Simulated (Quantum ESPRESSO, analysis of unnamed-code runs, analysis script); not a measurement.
# MgAl2C2 (P-3m1):P_C, transition levels from a 90-atom cell (Quantum ESPRESSO)

At which Fermi levels does P_C in MgAl2C2 (P-3m1) change its charge? Model: a cell of 90 host atoms with 1 C taken out and 1 P put in.

Main program and level: Quantum ESPRESSO 7.5; Quantum ESPRESSO plane-wave DFT, PBEsol, GBRV 1.5 PBEsol potentials.

## Step 1: The starting structure

The cell holds 90 atoms: 18 Mg, 36 Al, 35 C and 1 P. Cell: a = 10.124 Å, b = 10.124 Å, c = 11.545 Å, α = 90.0°, β = 90.0°, γ = 120.0°. It derives from MgAl2C2 (space group P-3m1). Nearest the centre at fractional (0.556, 0.444, 0.365): P45 at 0.00 Å, Al33 at 2.00 Å, Al73 at 2.00 Å, Al43 at 2.00 Å, Al42 at 2.20 Å, Mg76 at 2.49 Å, Mg86 at 2.49 Å, Mg46 at 2.49 Å.

Structure file:

```xyz
90
Lattice="10.1243 0.0000 0.0000 -5.0622 8.7679 0.0000 0.0000 0.0000 11.5447" Properties=species:S:1:pos:R:3 pbc="T T T"
Mg    0.0000    0.0000    0.0000
Al    1.6874    0.9742    2.0199
Al    0.0000    1.9484    3.7524
C     0.0000    1.9484    1.5540
C     1.6874    0.9742    4.2183
Mg    0.0000    0.0000    5.7723
Al    1.6874    0.9742    7.7923
Al    0.0000    1.9484    9.5248
C     0.0000    1.9484    7.3263
C     1.6874    0.9742    9.9907
Mg   -1.6874    2.9226    0.0000
Al    0.0000    3.8968    2.0199
Al   -1.6874    4.8711    3.7524
C    -1.6874    4.8711    1.5540
C     0.0000    3.8968    4.2183
Mg   -1.6874    2.9226    5.7723
Al    0.0000    3.8968    7.7923
Al   -1.6874    4.8711    9.5248
C    -1.6874    4.8711    7.3263
C     0.0000    3.8968    9.9907
Mg   -3.3748    5.8453    0.0000
Al   -1.6874    6.8195    2.0199
Al   -3.3748    7.7937    3.7524
C    -3.3748    7.7937    1.5540
C    -1.6874    6.8195    4.2183
Mg   -3.3748    5.8453    5.7723
Al   -1.6874    6.8195    7.7923
Al   -3.3748    7.7937    9.5248
C    -3.3748    7.7937    7.3263
C    -1.6874    6.8195    9.9907
Mg    3.3748    0.0000    0.0000
Al    5.0622    0.9742    2.0199
Al    3.3748    1.9484    3.7524
C     3.3748    1.9484    1.5540
C     5.0622    0.9742    4.2183
Mg    3.3748    0.0000    5.7723
Al    5.0622    0.9742    7.7923
Al    3.3748    1.9484    9.5248
C     3.3748    1.9484    7.3263
C     5.0622    0.9742    9.9907
Mg    1.6874    2.9226    0.0000
Al    3.3748    3.8968    2.0199
Al    1.6874    4.8711    3.7524
C     1.6874    4.8711    1.5540
P     3.3748    3.8968    4.2183
Mg    1.6874    2.9226    5.7723
Al    3.3748    3.8968    7.7923
Al    1.6874    4.8711    9.5248
C     1.6874    4.8711    7.3263
C     3.3748    3.8968    9.9907
Mg    0.0000    5.8453    0.0000
Al    1.6874    6.8195    2.0199
Al    0.0000    7.7937    3.7524
C     0.0000    7.7937    1.5540
C     1.6874    6.8195    4.2183
Mg    0.0000    5.8453    5.7723
Al    1.6874    6.8195    7.7923
Al    0.0000    7.7937    9.5248
C     0.0000    7.7937    7.3263
C     1.6874    6.8195    9.9907
Mg    6.7495    0.0000    0.0000
Al    8.4369    0.9742    2.0199
Al    6.7495    1.9484    3.7524
C     6.7495    1.9484    1.5540
C     8.4369    0.9742    4.2183
Mg    6.7495    0.0000    5.7723
Al    8.4369    0.9742    7.7923
Al    6.7495    1.9484    9.5248
C     6.7495    1.9484    7.3263
C     8.4369    0.9742    9.9907
Mg    5.0622    2.9226    0.0000
Al    6.7495    3.8968    2.0199
Al    5.0622    4.8711    3.7524
C     5.0622    4.8711    1.5540
C     6.7495    3.8968    4.2183
Mg    5.0622    2.9226    5.7723
Al    6.7495    3.8968    7.7923
Al    5.0622    4.8711    9.5248
C     5.0622    4.8711    7.3263
C     6.7495    3.8968    9.9907
Mg    3.3748    5.8453    0.0000
Al    5.0622    6.8195    2.0199
Al    3.3748    7.7937    3.7524
C     3.3748    7.7937    1.5540
C     5.0622    6.8195    4.2183
Mg    3.3748    5.8453    5.7723
Al    5.0622    6.8195    7.7923
Al    3.3748    7.7937    9.5248
C     3.3748    7.7937    7.3263
C     5.0622    6.8195    9.9907
```

Screening for the image-charge correction: ε∞ = (7.78, 7.78, 8.84) along x, y and z, ε0 = (16.48, 16.48, 31.75) along x, y and z, from a response run on this crystal (DFPT, PBEsol, ph.x of Quantum ESPRESSO) at that run's own cell.

The cell's shortest repeat is 10.1 Å.

## Step 2: Quantum ESPRESSO: the charge states

Each charge needs its own total energy at its own relaxed structure. These runs start from structures relaxed at a lower cutoff in the same cell. A uniform background keeps charged cells neutral.

Method: Quantum ESPRESSO plane-wave DFT, PBEsol, GBRV 1.5 PBEsol potentials. One state in full; the table below says how the others differ.

Contents of pw.in:

```
&CONTROL
  calculation = 'relax'
  prefix = 'pwscf'
  outdir = './tmp'
  pseudo_dir = './pseudo'
  tprnfor = .true.
  disk_io = 'low'
  nstep = 70
  forc_conv_thr = 0.00097
  etot_conv_thr = 0.0001
/
&SYSTEM
  ibrav = 0
  nat = 90
  ntyp = 4
  ecutwfc = 40
  ecutrho = 324
  nbnd = 220
  occupations = 'fixed'
  tot_charge = 1
  nosym = .true.
/
&ELECTRONS
  conv_thr = 9d-08
  electron_maxstep = 100
  mixing_beta = 0.5
/
&IONS
  ion_dynamics = 'bfgs'
/
ATOMIC_SPECIES
Mg    24.3050 mg_pbesol_v1.4.uspp.F.UPF
Al    26.9815 al_pbesol_v1.uspp.F.UPF
C     12.0110 c_pbesol_v1.2.uspp.F.UPF
P     30.9738 p_pbesol_v1.5.uspp.F.UPF
CELL_PARAMETERS angstrom
  10.1243074999    0.0000000000    0.0000000000
  -5.0621537499    8.7679073568    0.0000000000
   0.0000000000    0.0000000000   11.5446850188
ATOMIC_POSITIONS crystal
Mg    -0.0007537347    0.0015386739   -0.0035287269
Al     0.2187334690    0.1098612442    0.1709558903
[... 30 atom lines left out ...]
Al     0.4325420721    0.1987574484    0.3205484200
C      0.4436566205    0.2197640438    0.1356896287
C      0.5573401246    0.1089988485    0.3659965712
[... 6 atom lines left out ...]
Al     0.5559600100    0.4445297672    0.1690969936
Al     0.4329874515    0.5673605177    0.3203934847
C      0.4440098964    0.5564093258    0.1355340589
P      0.5557232800    0.4447482193    0.3854979750
Mg     0.3128725939    0.3231629090    0.5051127752
[... 26 atom lines left out ...]
Al     0.8017601094    0.5681227915    0.3205459033
C      0.7806967902    0.5568604144    0.1356853055
[... 1 atom line left out ...]
Mg     0.6769775044    0.3230914851    0.5050854518
[... 9 atom lines left out ...]
Mg     0.6773896603    0.6876228104    0.5050520302
[... 3 atom lines left out ...]
C      0.8885967670    0.7784304656    0.8668087020
K_POINTS crystal
1
0.25 0.25 0.25 1.0
```

Contents of pp_potential.in:

```
&INPUTPP
  prefix = 'pwscf'
  outdir = './tmp'
  filplot = 'potential.dat'
  plot_num = 11
/
&PLOT
  nfile = 1
  filepp(1) = 'potential.dat'
  iflag = 3
  output_format = 6
  fileout = 'potential.cube'
/
```

Started as:

```
> OMP_NUM_THREADS=1 mpirun -n 4 pw.x -in pw.in > pw.out
> OMP_NUM_THREADS=1 mpirun -n 4 pp.x -in pp_potential.in > pp_potential.out
```

Log:

```text
[shortened: banners, details of potentials and solvers, and blank lines are left out]
     one sub-group per band group will be used
     scalapack distributed-memory algorithm (size of sub-group:  2*  2 procs)
     bravais-lattice index     =            0
     lattice parameter (alat)  =      19.1322  a.u.
     unit-cell volume          =    6915.7609 (a.u.)^3
     number of atoms/cell      =           90
     number of atomic types    =            4
     number of electrons       =       432.00
     number of Kohn-Sham states=          220
     kinetic-energy cutoff     =      40.0000  Ry
     charge density cutoff     =     324.0000  Ry
     scf convergence threshold =      9.0E-08
     mixing beta               =       0.5000
     number of iterations used =            8  plain     mixing
     energy convergence thresh.=      1.0E-04
     force convergence thresh. =      9.7E-04
     Exchange-correlation= SLA  PW   PSX  PSC
                           (   1   4  10   8   0   0   0)
     nstep                     =           70
     crystal axes: (cart. coord. in units of alat)
               a(1) = (   1.000000   0.000000   0.000000 )
               a(2) = (  -0.500000   0.866025   0.000000 )
               a(3) = (   0.000000   0.000000   1.140294 )
     PseudoPot. # 1 for Mg read from file:
     mg_pbesol_v1.4.uspp.F.UPF
     Pseudo is Ultrasoft, Zval = 10.0
[...]
PseudoPot. # 2 for Al read from file:
     al_pbesol_v1.uspp.F.UPF
     Pseudo is Ultrasoft + core correction, Zval =  3.0
[...]
PseudoPot. # 3 for C  read from file:
     c_pbesol_v1.2.uspp.F.UPF
     Pseudo is Ultrasoft + core correction, Zval =  4.0
[...]
Forces acting on atoms (cartesian axes, Ry/au):
     atom    1 type  1   force =     0.00030258   -0.00036451    0.00066753
[...]
Total force =     0.004923     Total SCF correction =     0.000501
[...]
number of scf cycles    =   1
     number of bfgs steps    =   0
     energy             new  =   -2910.4632226303 Ry
     new trust radius        =       0.0011214526 bohr
[...]
ATOMIC_POSITIONS (crystal)
Mg              -0.0007489191        0.0015166745       -0.0034981291
[...]
Self-consistent Calculation
     iteration #  1     ecut=    40.00 Ry     beta= 0.50
     total energy              =   -2910.46324216 Ry
     estimated scf accuracy    <       0.00000398 Ry
     iteration #  2     ecut=    40.00 Ry     beta= 0.50
[...]
total energy              =   -2910.46324348 Ry
     estimated scf accuracy    <       0.00000056 Ry
     iteration #  4     ecut=    40.00 Ry     beta= 0.50
[...]
k = 0.2500 0.4330 0.2192 ( 29534 PWs)   bands (ev):
   -66.1610 -66.1594 -66.1591 -66.1520 -66.1448 -66.1445 -66.1296 -66.1286
[...]
highest occupied, lowest unoccupied level (ev):     8.3767   10.5463
!    total energy              =   -2910.46324355 Ry
     estimated scf accuracy    <       0.00000004 Ry
[...]
convergence has been achieved in   4 iterations
     Forces acting on atoms (cartesian axes, Ry/au):
     atom    1 type  1   force =     0.00023321   -0.00031287    0.00060324
[...]
Total force =     0.003680     Total SCF correction =     0.000633
[...]
bfgs converged in   2 scf cycles and   1 bfgs steps
[...]
End of BFGS Geometry Optimization
     Final energy             =   -2910.4632435474 Ry
[...]
ATOMIC_POSITIONS (crystal)
Mg              -0.0007489191        0.0015166745       -0.0034981291
[...]
JOB DONE.
```

It took 4.4 min on 4 MPI ranks of Arm Neoverse V2, shared host; peak memory 3.6 GiB.

The runs, on 4 MPI ranks of Arm Neoverse V2, shared host:

```tsv
charge	moment held (μB)	k-points	occupations	outcome	force calls	largest force component (eV/Å)	time
+1	no spin	one point at (¼, ¼, ¼)	fixed	converged	2	0.024	4.4 min
+1	no spin	2×2×2 shifted by half a step	fixed	converged	1	0.13	10 min
0	1	one point at (¼, ¼, ¼)	fixed	converged	2	0.024	8.5 min
0	1	2×2×2 shifted by half a step	fixed	converged	1	0.14	21 min
```

## Step 3: Corrections and levels

A charged cell interacts with its periodic copies and the background. The energy of a point charge, screened by the host's static dielectric constant, removes the leading part. The potential at far atoms (Gaussian weight of 0.7 Å), less the host's and less the model's, gives a shift, which enters times the charge.

The host is the defect-free supercell at the same k-points; band edges come from the unit cell, dense mesh. Chemical potentials: Al (fcc), C (diamond), Mg (hcp) and P (black phosphorus), in the same program.

Quantum ESPRESSO, by state, in eV:

```tsv
charge	moment (μB)	energy over the host, electrons at the valence top	point-charge term	shift at far sites	its spread	correction
+1	0	-55.189	0.099	0.067	0.049	0.167
0	1	-53.231	0.000	0.093	0.040	0.000
```

Potentials at atomic sites for charge +1, some of the atoms:

```tsv
atom	distance from the model charge, at the starting site (Å)	potential less the host's (eV)	point-charge model (eV)
Al43	2.214	-0.169	-0.097
Mg86	2.673	-0.008	-0.070
C5	3.410	0.027	-0.005
C39	3.697	0.199	-0.029
Al32	4.072	0.033	0.009
Mg36	4.243	0.105	0.019
C84	4.746	-0.041	0.025
Al37	4.943	0.091	0.022
Al13	5.176	0.118	0.029
Al48	5.643	0.171	0.008
C14	5.810	0.067	0.036
C19	6.019	0.064	0.038
Al88	6.578	0.076	0.038
C20	6.676	0.092	0.032
Al28	7.413	0.086	0.044
```

Levels between the charges obtained, the lowest state of each, in eV from the valence top:

```tsv
level	corrected	uncorrected
(+1/0)	1.791	1.958
```

Chemical potentials of the elements' reference phases in the same program. Formation energies (elemental references), with the Fermi level at the valence top and at the conduction bottom (gap 1.70 eV):

```tsv
charge	at valence top (eV)	at conduction bottom (eV)	correction included (eV)
+1	-0.53	1.16	0.17
0	1.26	1.26	0.00
```

(Fermi level (eV), lowest formation energy (eV)): (0.00, -0.53), (0.15, -0.38), (0.31, -0.23), (0.46, -0.07), (0.62, 0.08), (0.77, 0.24), (0.93, 0.39), (1.08, 0.55), (1.23, 0.70), (1.39, 0.85), (1.54, 1.01), (1.70, 1.16)

## Step 4: Summary of results

* gap of the host: 1.70 eV
* formation energy at charge plus 1, Fermi level at the valence top, the exchanged atoms from their elements: -0.53 eV

**Reading.** With Quantum ESPRESSO, P_C has no stable level inside the gap between charges 0 and +1 (the lowest state changes at (+1/0) 1.79 eV), in a gap of 1.70 eV. The largest correction, 0.167 eV at charge +1, is 0.099 eV from the point charge and 0.068 eV from the shift. Of the steps between neighbouring charges, (+1/0) (1.79 eV) lies outside the gap. Where such a step puts a carrier into a host band, it costs more at these k-points than at the band edge (no band-filling term is applied), and its value means little; where the carrier stays bound, the too small gap or a large relaxation puts the step outside. At charge 0 the highest filled level, taken at these k-points, reaches the height of the host's conduction bottom or passes it, so a bound state there is at best a resonance with the band. At the relaxations' single k-point the defect-free supercell missed the unit cell's energy by 0.03 eV an atom, so the energies were taken again on a 2×2×2 mesh, where forces reach 0.14 eV/Å: the structures are not quite minima there. The foreign element is taken from its own standard phase; compounds that it forms with the host's elements would lower its chemical potential, for oxides and fluorides by several eV, and raise these energies as much, so the negative values may come from the reference alone. Keep in mind: PBEsol makes the gap too small and tends to spread out bound carriers; force components of up to 0.14 eV/Å remain in a run at the final settings.

[Logs are printed without paths, hosts, clocks, repeated set-up lines and the standing remarks that a program may print on its own settings, such as how far it seeks lower states.]

[Hosts, paths, dates, database ids (printed as entryN), source tags and the programs' standing remarks are cut or masked in the printed files.]

[Where a table of states has a column of steps, it counts the stored structures, which are thinned; the runs took as many ionic steps or more.]

[For some hosts the program warned that the k-mesh of the response run may be too coarse for force constants and the static dielectric constant; such warnings are not shown here.]
